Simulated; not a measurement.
**Ca2Si (Fm-3m): phonons and vibrational spectra**

Task: relax Ca2Si (Fm-3m), then find its harmonic phonons.

Program: an electronic-structure code. Level of theory: DFT LDA, scalar-relativistic, plane waves, PAW. Results are calculated unless marked as measured.

## (1) Set-up

It takes space group Fm-3m (No. 225, cubic). The conventional cell has a = 7.170 Å, b = 7.170 Å, c = 7.170 Å, α = 90.00°, β = 90.00°, γ = 90.00°. Ca has 4 Si at 3.10 Å nearest. Si has 8 Ca at 3.10 Å nearest. Farther neighbours are not listed.

Coordinates:

```cif
data_structure
_symmetry_space_group_name_H-M 'P 1'
_symmetry_Int_Tables_number 1
_cell_length_a 5.0703
_cell_length_b 5.0703
_cell_length_c 5.0703
_cell_angle_alpha 60.000
_cell_angle_beta 60.000
_cell_angle_gamma 60.000
_cell_volume 92.17
loop_
_atom_site_label
_atom_site_type_symbol
_atom_site_fract_x
_atom_site_fract_y
_atom_site_fract_z
_atom_site_occupancy
Ca1 Ca 0.75000 0.75000 0.75000 1
Ca2 Ca 0.25000 0.25000 0.25000 1
Si3 Si 0.00000 0.00000 0.00000 1
```

## (2) Relaxation

Harmonic phonons are second derivatives at a point where the forces vanish, and they are wanted at zero stress, so atoms and cell are relaxed first.

Contents of input.yaml:

```yaml
crystal:
  lattice:
    - [0.0, 3.58523282, 3.58523282]
    - [3.58523282, 0.0, 3.58523282]
    - [3.58523282, 3.58523282, 0.0]
  atoms:
    - { symbol: Ca, position: [0.75, 0.75, 0.75] }
    - { symbol: Ca, position: [0.25, 0.25, 0.25] }
    - { symbol: Si, position: [0.0, 0.0, 0.0] }
kpoints:
  mp_grid: { grid: [8, 8, 8] }
hamiltonian:
  xc: lda
scf:
  occupations: { method: gaussian, width: 0.02 }
output:
  forces: true
  stress: true
  eigenvalues: true
  write_density: true
  write_potential: true
  elf: true
  volumetric_format: npy
relax:
  adjacent_minimum: "off"
  f_tol: 0.005
  max_steps: 80
  cell: { stress_tol: 0.05 }
```

The run is started by

```
dft run input.yaml --threads 4 --pin off --max-ram 7168MiB --backend cpu --events-out ev --progress --plain --runs-dir out
```

Numbers of over 12 decimals in the logs are rounded to 6 here.

Log:

```text
Engine: dft, aarch64-unknown-linux-gnu
Pseudopotentials: kind: paw
Pseudopotential: Ca, paw, valence charge 10, recommended cutoff 420 eV (normal), Ca.paw
Pseudopotential: Si, paw, valence charge 4, recommended cutoff 420 eV (normal), Si.paw
Functional definition: SPW92
  exchange = slater_x
  correlation = pw_c
Crystal: 3 atoms, lattice volume = 92.168 Å³
Basis set: ecut = 420 eV, 1807 PW (Γ)
Bands: 16, of which v1, the nominal top of the filled ones, is band 12 counted from 1 (11 counted from 0)
Symmetry: 48 space group operations
Space group: Fm-3m (ITA 225), of the structure as read, at distance tolerance 4.5e-5 Å
k-points: 29 of 512
Non-local potential: Ca, projectors of the file, l = 0: 3, l = 1: 2, l = 2: 2
Non-local potential: Si, projectors of the file, l = 0: 2, l = 1: 2, l = 2: 2
PAW form: soft (Blöchl's): semilocal exchange-correlation on the pseudo side does not see the compensation charge
PAW frozen core: Ca, regenerated for the run's functional, and the local potential with it (the file was generated under x = pbe(κ = 0.804, μ = 0.219515), c = pbe(β = 0.066725))
PAW frozen core: Si, regenerated for the run's functional, and the local potential with it (the file was generated under x = pbe(κ = 0.804, μ = 0.219515), c = pbe(β = 0.066725))
PAW one-centre angular grid: Ca, 110 points (default); XC on 64 Gauss nodes
PAW one-centre angular grid: Si, 110 points (default); XC on 64 Gauss nodes
Initial density: superposition of atomic densities (neutral atoms: chi_scale 0, normalization atom), corrected by the library's trained network
Initial wavefunctions: pseudopotential atomic-orbital guess
Functional: x = slater, c = lda
SCF iter   1: F=—  HF=-4155.277853 eV  |F-HF|=—  |Δ(HF+E_count)|=         —  Δρ=4.49e-3  dr2=1.68e-2  ethr=1.77e-3  ⟨swp⟩=7.6  Hψ=2955  notcnv=0
preconditioner: auto → none  [insulator: Δε(μ)=0.461 eV  Ē_g=4.437 eV  σ=0.020 eV  W_gap=1.00  n_scr=14 (ndim 8)  ℏωp=10.9 eV  f_vac=0.000  D(μ)=0.00/eV (n_scr^D=0)  ε∞_Penn≈7.1]
SCF iter   2: F=—  HF=-4155.275379 eV  |F-HF|=—  |Δ(HF+E_count)|=   2.47e-3  Δρ=2.11e-3  dr2=2.39e-3  ethr=7.01e-5  ⟨swp⟩=2.3  Hψ=886  notcnv=0
SCF iter   3: F=—  HF=-4155.275293 eV  |F-HF|=—  |Δ(HF+E_count)|=   8.53e-5  Δρ=6.97e-4  dr2=5.93e-4  ethr=9.96e-6  ⟨swp⟩=2.0  Hψ=690  notcnv=0
SCF iter   4: F=—  HF=-4155.275187 eV  |F-HF|=—  |Δ(HF+E_count)|=   1.06e-4  Δρ=1.22e-4  dr2=2.24e-5  ethr=2.47e-6  ⟨swp⟩=2.0  Hψ=573  notcnv=0
SCF iter   5: F=—  HF=-4155.275183 eV  |F-HF|=—  |Δ(HF+E_count)|=   3.96e-6  Δρ=1.71e-5  dr2=2.11e-7  ethr=9.31e-8  ⟨swp⟩=2.0  Hψ=580  notcnv=0
SCF iter   6: F=-4155.275184 eV  HF=-4155.275184 eV  |F-HF|=4.49e-10  |Δ(HF+E_count)|=   4.57e-8  Δρ=1.95e-6  dr2=2.66e-9  ethr=4.17e-10  ⟨swp⟩=9.6  Hψ=3144  notcnv=0
SCF 1 converged in 6 iterations: F = -4155.275184 eV  dr2 = 2.66e-9
  greatest PAW one-centre occupation: 0.996 electrons in one spin orbital (limit 2), on the Ca atom at site 1 (counted from 0), in its partial waves of l = 0
relax step   1: F+E_penalty+E_count = -4155.27518351 eV  Δ(F+E_penalty+E_count) = +0.000e0 eV  max|allowed force component| = 2.005e-17 eV/Å  Δτ_max = 0.0000 Å  P = -2.597 GPa  Ω = 92.168 Å³  (6 SCF iters, dr2 threshold 1.00e-7 eV, accepted)
Crystal: 3 atoms, lattice volume = 85.667 Å³
Basis set: ecut = 420 eV, 1687 PW (Γ)
Initial density: handed on by an earlier stage of this run
Initial wavefunctions: those handed on with the density
iter 1 solved again at ethr=4.43e-5 eV; its pass at ethr=3.10e-3 eV (dr2=1.06e-2 eV) is discarded
SCF iter   1: F=—  HF=-4155.332510 eV  |F-HF|=—  |Δ(HF+E_count)|=         —  Δρ=2.09e-3  dr2=1.05e-2  ethr=4.43e-5  ⟨swp⟩=1.3  Hψ=3301  notcnv=0
preconditioner: auto → none  [insulator: Δε(μ)=0.449 eV  Ē_g=4.600 eV  σ=0.020 eV  W_gap=1.00  n_scr=14 (ndim 8)  ℏωp=11.3 eV  f_vac=0.000  D(μ)=0.00/eV (n_scr^D=0)  ε∞_Penn≈7.1]
SCF iter   2: F=—  HF=-4155.330054 eV  |F-HF|=—  |Δ(HF+E_count)|=   2.46e-3  Δρ=8.79e-4  dr2=1.18e-3  ethr=4.37e-5  ⟨swp⟩=2.2  Hψ=699  notcnv=0
SCF iter   3: F=—  HF=-4155.329762 eV  |F-HF|=—  |Δ(HF+E_count)|=   2.92e-4  Δρ=4.21e-4  dr2=2.06e-4  ethr=4.90e-6  ⟨swp⟩=2.0  Hψ=696  notcnv=0
SCF iter   4: F=—  HF=-4155.329743 eV  |F-HF|=—  |Δ(HF+E_count)|=   1.90e-5  Δρ=1.62e-4  dr2=3.73e-5  ethr=8.59e-7  ⟨swp⟩=1.1  Hψ=470  notcnv=0
SCF iter   5: F=—  HF=-4155.329737 eV  |F-HF|=—  |Δ(HF+E_count)|=   5.29e-6  Δρ=3.81e-5  dr2=1.71e-6  ethr=1.56e-7  ⟨swp⟩=1.9  Hψ=524  notcnv=0
SCF iter   6: F=-4155.329737 eV  HF=-4155.329737 eV  |F-HF|=7.89e-10  |Δ(HF+E_count)|=   3.17e-8  Δρ=4.65e-6  dr2=1.55e-8  ethr=1.25e-9  ⟨swp⟩=9.7  Hψ=3335  notcnv=0
SCF 2 converged in 6 iterations: F = -4155.329737 eV  dr2 = 1.55e-8
relax step   2: F+E_penalty+E_count = -4155.32973736 eV  Δ(F+E_penalty+E_count) = -5.455e-2 eV  max|allowed force component| = 8.018e-17 eV/Å  Δτ_max = 0.0000 Å  P = +0.093 GPa  Ω = 85.667 Å³  energy of the carried Pulay correction = +4.205e-4 eV  (6 SCF iters, dr2 threshold 3.00e-7 eV, accepted)
Crystal: 3 atoms, lattice volume = 85.877 Å³
iter 1 solved again at ethr=5.92e-8 eV; its pass at ethr=3.10e-3 eV (dr2=1.42e-5 eV) is discarded
SCF iter   1: F=—  HF=-4155.329781 eV  |F-HF|=—  |Δ(HF+E_count)|=         —  Δρ=7.06e-5  dr2=1.24e-5  ethr=5.92e-8  ⟨swp⟩=2.0  Hψ=3139  notcnv=0
preconditioner: auto → none  [insulator: Δε(μ)=0.400 eV  Ē_g=4.571 eV  σ=0.020 eV  W_gap=1.00  n_scr=14 (ndim 8)  ℏωp=11.3 eV  f_vac=0.000  D(μ)=0.00/eV (n_scr^D=0)  ε∞_Penn≈7.1]
SCF iter   2: F=—  HF=-4155.329778 eV  |F-HF|=—  |Δ(HF+E_count)|=   2.90e-6  Δρ=2.91e-5  dr2=1.37e-6  ethr=5.15e-8  ⟨swp⟩=2.0  Hψ=577  notcnv=0
SCF iter   3: F=—  HF=-4155.329778 eV  |F-HF|=—  |Δ(HF+E_count)|=   3.64e-7  Δρ=1.36e-5  dr2=2.17e-7  ethr=5.71e-9  ⟨swp⟩=2.0  Hψ=580  notcnv=0
SCF iter   4: F=—  HF=-4155.329778 eV  |F-HF|=—  |Δ(HF+E_count)|=   2.39e-8  Δρ=5.19e-6  dr2=3.96e-8  ethr=9.05e-10  ⟨swp⟩=1.3  Hψ=522  notcnv=0
SCF iter   5: F=-4155.329778 eV  HF=-4155.329778 eV  |F-HF|=3.70e-10  |Δ(HF+E_count)|=   6.98e-9  Δρ=1.24e-6  dr2=1.87e-9  ethr=9.10e-11  ⟨swp⟩=7.0  Hψ=2353  notcnv=0
SCF 3 converged in 5 iterations: F = -4155.329778 eV  dr2 = 1.87e-9
relax step   3: F+E_penalty+E_count = -4155.32977798 eV  Δ(F+E_penalty+E_count) = -4.062e-5 eV  max|allowed force component| = 1.064e-16 eV/Å  Δτ_max = 0.0000 Å  P = -0.010 GPa  Ω = 85.877 Å³  energy of the carried Pulay correction = +4.064e-4 eV  (5 SCF iters, dr2 threshold 2.18e-8 eV, accepted)
Initial wavefunctions: pseudopotential atomic-orbital guess (no wavefunctions were taken with the density)
iter 1 solved again at ethr=2.28e-7 eV; its pass at ethr=3.10e-3 eV (dr2=5.47e-5 eV) is discarded
SCF iter   1: F=—  HF=-4155.329494 eV  |F-HF|=—  |Δ(HF+E_count)|=         —  Δρ=3.21e-5  dr2=1.00e-7  ethr=2.28e-7  ⟨swp⟩=3.0  Hψ=4080  notcnv=0
preconditioner: auto → none  [insulator: Δε(μ)=0.402 eV  Ē_g=4.572 eV  σ=0.020 eV  W_gap=1.00  n_scr=14 (ndim 8)  ℏωp=11.3 eV  f_vac=0.000  D(μ)=0.00/eV (n_scr^D=0)  ε∞_Penn≈7.1]
SCF iter   2: F=—  HF=-4155.329494 eV  |F-HF|=—  |Δ(HF+E_count)|=   7.04e-8  Δρ=1.57e-5  dr2=2.19e-8  ethr=4.18e-10  ⟨swp⟩=2.0  Hψ=808  notcnv=0
SCF iter   3: F=—  HF=-4155.329494 eV  |F-HF|=—  |Δ(HF+E_count)|=   6.17e-8  Δρ=1.94e-6  dr2=4.36e-9  ethr=9.12e-11  ⟨swp⟩=2.0  Hψ=812  notcnv=0
SCF iter   4: F=—  HF=-4155.329494 eV  |F-HF|=—  |Δ(HF+E_count)|=  5.71e-10  Δρ=4.23e-7  dr2=8.37e-11  ethr=1.82e-11  ⟨swp⟩=2.0  Hψ=577  notcnv=0
SCF iter   5: F=-4155.329494 eV  HF=-4155.329494 eV  |F-HF|=2.73e-12  |Δ(HF+E_count)|=  3.18e-11  Δρ=1.11e-7  dr2=2.57e-12  ethr=1.00e-12  ⟨swp⟩=5.9  Hψ=1818  notcnv=0
SCF 4 converged in 5 iterations: F = -4155.329494 eV  dr2 = 2.57e-12
relax step   4: F+E_penalty+E_count = -4155.32949415 eV  Δ(F+E_penalty+E_count) = +2.838e-4 eV  max|allowed force component| = 1.110e-16 eV/Å  Δτ_max = 0.0000 Å  P = -0.016 GPa  Ω = 85.877 Å³  stress off target by 1.59e-2 GPa  SCF on the basis re-selected at this cell (its energy is not comparable with the rows above)  (5 SCF iters)
basis re-selected at this cell: Δ(F+E_penalty+E_count) = +2.838e-4 eV, ΔP = -0.006 GPa vs the last step (what re-selecting the basis moved, of the pressure what is left beyond the Pulay correction that the steps carried, after the strain that the cell walked since its last selection, with what the two solves' SCF thresholds leave and, on support functions, any second-order correction that the steps lacked; it is no m [...]
SCF converged after 5 iterations
Free energy (F): -4155.329494 eV
Harris-Foulkes:  -4155.329494 eV  (|F-HF|=2.73e-12)
Internal energy: -4155.329494 eV  (E = F + TS)
E sigma→0 (E₀):  -4155.329494 eV
Fermi energy:    5.668724 eV
--- Per-component energies (eV) ---
  E_band       = -302.103675
  E_kinetic    = 595.160146
  E_local      = -1652.787599  (includes V_loc(G=0)·N_el)
  E_nonlocal   = 161.470479
  E_hartree    = 557.718451
  E_xc         = -324.853240
  E_vxc        = -386.626369  (∫ρ·V_xc dr)
  E_paw        = -2118.625075  (= ΣΔE_a)
  E_vpaw       = -134.757212  (= ΣTr[D̂ρ^β])
  E_aug_tail   = -0.000005  (compensation charges beyond the density's cutoff)
  E_ewald      = -1374.063314
  E_core_change = 0.650662  (= ΣΔE_core)
  E_smearing   = -0.000000  (= −TS)
  E_closure    = 0.000000  (closes the sum)
  Σ components = -4155.329494   (vs F -4155.329494, Δ=0.00e0)
--- Forces (eV/Å), atoms counted from 1 ---
  atom   1  Ca    -0.00000000    -0.00000000    -0.00000000
  atom   2  Ca     0.00000000     0.00000000     0.00000000
  atom   3  Si    -0.00000000     0.00000000     0.00000000
  max |Σ_I F_I| component: 2.78e-17 eV/Å
--- Stress (GPa, compression-positive) ---
       -0.015881      -0.000000      -0.000000
        0.000000      -0.015881      -0.000000
       -0.000000       0.000000      -0.015881
  P = ⅓ Tr σ = -0.0159 GPa (-0.159 kbar)
--- Band table (eV; the first three rows and the last of 29) ---
  k-point 0: bands = [... 8 lower, -1.2485, 4.9437, 4.9437, 4.9437, 7.1732, 7.1732, 7.3517, 10.4505]
  k-point 1: bands = [... 8 lower, -1.1511, 4.6087, 4.9976, 4.9976, 7.2264, 7.2264, 7.8882, 9.9190]
  k-point 2: bands = [... 8 lower, -0.8976, 4.0513, 5.1318, 5.1318, 7.3933, 7.3933, 8.5985, 9.4974]
  k-point 28: bands = [... 8 lower, -0.2428, 4.1850, 4.1850, 5.1383, 6.4696, 8.0028, 8.0028, 8.8987]
--- Relaxed structure (3 steps of the walk, 3 accepted, 1 SCFs on fresh bases) ---
  F+E_penalty+E_count = -4155.32949415 eV   max|allowed force component| = 1.110e-16 eV/Å   (the final SCF, on the basis selected at the relaxed cell)
  cell:  # Å, volume = 85.8769 Å³
    - [0, 3.501726, 3.501726]
    - [3.501726, 0, 3.501726]
    - [3.501726, 3.501726, 0]
  atoms:
    - { symbol: Ca, position: [0.750000, 0.750000, 0.750000] }
    - { symbol: Ca, position: [0.25, 0.25, 0.25] }
    - { symbol: Si, position: [0, 0, 0] }
```

Elapsed: 2.8 s, on 4 threads of Arm Neoverse V2, shared host; peak memory 0.37 GiB.

Relaxation path:

```tsv
step	energy less that of the first step (eV)	largest force component (eV/Å)	pressure (GPa)	volume (Å³)
1	0.0000	0.0000	-2.60	92.17
2	-0.0546	0.0000	0.09	85.67
3	-0.0546	0.0000	-0.01	85.88
4*	-0.0543	0.0000	-0.02	85.88
```

Relaxation steps marked * repeat the geometry before them on a plane-wave basis chosen anew for their cell, so energy and pressure can jump there.

Forces are held to the 48 operations that the run works with; a distortion that breaks them can't arise in this run.

```tsv
conventional cell, symmetrised	before	after	change
a (Å)	7.170	7.003	-2.3 %
b (Å)	7.170	7.003	-2.3 %
c (Å)	7.170	7.003	-2.3 %
volume (Å³/atom)	30.72	28.63	-6.8 %
```

The relaxed structure:

```xyz
3
Lattice="0.0000 3.5017 3.5017 3.5017 0.0000 3.5017 3.5017 3.5017 0.0000" Properties=species:S:1:pos:R:3 pbc="T T T"
Ca    5.2526    5.2526    5.2526
Ca    1.7509    1.7509    1.7509
Si    0.0000    0.0000    0.0000
```

This step gave:

| Item | Value |
| --- | --- |
| pressure | -0.01588 GPa |
| gap on the k-mesh | 0.4016 eV |
| volume per atom | 28.63 Å³ |
| direct gap on mesh | 0.4016 eV |

ELF in the ac plane of a cell with a along [110], b along [-110] and c along [001] of the cube at fractional y = 0.000, with atoms of Ca and Si within 0.2 Å of it. It is the smooth field of the valence electrons, not physical close to the nuclei.

Values, 10 rows by 16 columns, each cell a mean:
```
0.50 0.77 0.55 0.15 0.13 0.41 0.76 0.56 0.50 0.77 0.55 0.15 0.13 0.41 0.76 0.56
0.80 0.64 0.25 0.65 0.71 0.34 0.50 0.79 0.80 0.64 0.25 0.65 0.71 0.34 0.50 0.79
0.63 0.28 0.37 0.83 0.82 0.56 0.19 0.58 0.63 0.28 0.37 0.83 0.82 0.56 0.19 0.58
0.21 0.09 0.15 0.54 0.59 0.23 0.06 0.19 0.21 0.09 0.15 0.54 0.59 0.23 0.06 0.19
0.08 0.09 0.08 0.07 0.07 0.07 0.09 0.08 0.08 0.09 0.08 0.07 0.07 0.07 0.09 0.08
0.09 0.08 0.06 0.09 0.11 0.07 0.08 0.08 0.09 0.08 0.06 0.09 0.11 0.07 0.08 0.08
0.30 0.11 0.20 0.70 0.74 0.36 0.07 0.26 0.30 0.11 0.20 0.70 0.74 0.36 0.07 0.26
0.70 0.36 0.37 0.82 0.82 0.54 0.24 0.66 0.70 0.36 0.37 0.82 0.82 0.54 0.24 0.66
0.77 0.70 0.29 0.50 0.57 0.26 0.60 0.79 0.77 0.70 0.29 0.50 0.57 0.26 0.60 0.79
0.44 0.74 0.63 0.18 0.11 0.50 0.78 0.49 0.44 0.74 0.63 0.18 0.11 0.50 0.78 0.49
```
Columns run along a (9.9 Å), rows up along c (7.0 Å), edges of the conventional cell, whose origin can differ from the input's. Atoms in or near the plane, at fractional coordinates: Ca at (0.25, 0.75), Ca at (0.75, 0.75), Ca at (0.25, 0.25), Ca at (0.75, 0.25), Si at (0.00, 0.00), Si at (0.50, 0.00).

Electrostatic potential energy in the ac plane of a cell with a along [110], b along [-110] and c along [001] of the cube at fractional y = 0.000, with atoms of Ca and Si within 0.2 Å of it. With pseudopotentials it is smooth inside the atoms' cores, unlike the true potential.

Ten even steps from '_' (-59 eV) to '@' (9 eV), each cell a mean:
```
__::##@@@@@@@@@@@@@@@@%%==..__::##@@@@@@@@@@@@@@@@%%==..
==**%%@@@@@@%%%%%%@@@@@@##++==**%%@@@@@@%%%%%%@@@@@@##++
%%@@@@@@%%##++++**%%@@@@@@%%%%@@@@@@%%##++++**%%@@@@@@%%
@@@@@@@@%%++....--##%%@@@@@@@@@@@@@@%%++....--##%%@@@@@@
@@@@@@@@##--____..**%%@@@@@@@@@@@@@@##--____..**%%@@@@@@
@@@@@@@@%%++..__--**%%@@@@@@@@@@@@@@%%++..__--**%%@@@@@@
@@@@@@@@%%##++++**%%@@@@@@@@@@@@@@@@%%##++++**%%@@@@@@@@
@@@@@@@@@@%%%%%%%%@@@@@@@@@@@@@@@@@@@@%%%%%%%%@@@@@@@@@@
@@@@@@@@@@@@@@@@@@@@@@@@@@@@@@@@@@@@@@@@@@@@@@@@@@@@@@@@
@@@@@@@@@@@@@@@@@@@@@@@@@@@@@@@@@@@@@@@@@@@@@@@@@@@@@@@@
@@@@@@@@@@@@@@@@@@@@@@@@@@@@@@@@@@@@@@@@@@@@@@@@@@@@@@@@
@@@@@@@@@@%%####%%%%@@@@@@@@@@@@@@@@@@%%####%%%%@@@@@@@@
@@@@@@@@%%**----++##@@@@@@@@@@@@@@@@%%**----++##@@@@@@@@
@@@@@@@@##==____::**%%@@@@@@@@@@@@@@##==____::**%%@@@@@@
@@@@@@@@##==____..**%%@@@@@@@@@@@@@@##==____..**%%@@@@@@
@@@@@@@@%%**--::==##@@@@@@@@@@@@@@@@%%**--::==##@@@@@@@@
##%%@@@@@@%%####%%%%@@@@%%####%%@@@@@@%%####%%%%@@@@%%##
::==%%@@@@@@@@@@@@@@@@%%**--::==%%@@@@@@@@@@@@@@@@%%**--
__::**@@@@@@@@@@@@@@@@%%==____::**@@@@@@@@@@@@@@@@%%==__
```
Columns run along a (9.9 Å; values clipped at the 3rd and 97th percentile), rows up along c (7.0 Å), edges of the conventional cell, whose origin can differ from the input's. Atoms in or near the plane, at fractional coordinates: Ca at (0.25, 0.75), Ca at (0.75, 0.75), Ca at (0.25, 0.25), Ca at (0.75, 0.25), Si at (0.00, 0.00), Si at (0.50, 0.00).

Valence density in the ac plane of a cell with a along [110], b along [-110] and c along [001] of the cube at fractional y = 0.000, with atoms of Ca and Si within 0.2 Å of it. It is the smooth field of the valence electrons, not physical close to the nuclei.

Ten steps, logarithmic in the rise over the least value, from '_' (0.0 e/Å³) to '@' (6.6 e/Å³), each cell a mean:
```
::--==--::........::::--==::::--==--::........::::--==::
--==----::::::--::::::--====--==----::::::--::::::--====
------::::==****++--::::----------::::==****++--::::----
::::::::--##%%@@%%++::::::::::::::::--##%%@@%%++::::::::
........==##@@@@@@**::..............==##@@@@@@**::......
______..--##@@@@%%++::..__________..--##@@@@%%++::..____
________::==****++--..______________::==****++--..______
__________..----::..__________________..----::..________
____________......______________________......__________
____________....________________________....____________
__________........____________________........__________
________..--==++--::________________..--==++--::________
______..--**##%%##==..____________..--**##%%##==..______
........==##@@@@%%**::..............==##@@@@%%**::......
::::..::==##@@@@%%**::....::::::..::==##@@@@%%**::....::
----::::--**%%%%##==::::::------::::--**%%%%##==::::::--
==----::::--==++==::::------==----::::--==++==::::------
--------::........::::--==----------::........::::--==--
..--==--::........::::----::..--==--::........::::----::
```
Columns run along a (9.9 Å), rows up along c (7.0 Å), edges of the conventional cell, whose origin can differ from the input's. Atoms in or near the plane, at fractional coordinates: Ca at (0.25, 0.75), Ca at (0.75, 0.75), Ca at (0.25, 0.25), Ca at (0.75, 0.25), Si at (0.00, 0.00), Si at (0.50, 0.00).

In this step the volume went from 30.72 to 28.63 Å³/atom.

(Continued in part 2 of 3.)

[Logs are printed without paths, hosts, clocks, repeated set-up lines and the standing remarks that a program may print on its own settings, such as how far it seeks lower states.]

[Hosts, paths, dates, database ids (printed as entryN), source tags and the programs' standing remarks are cut or masked in the printed files.]
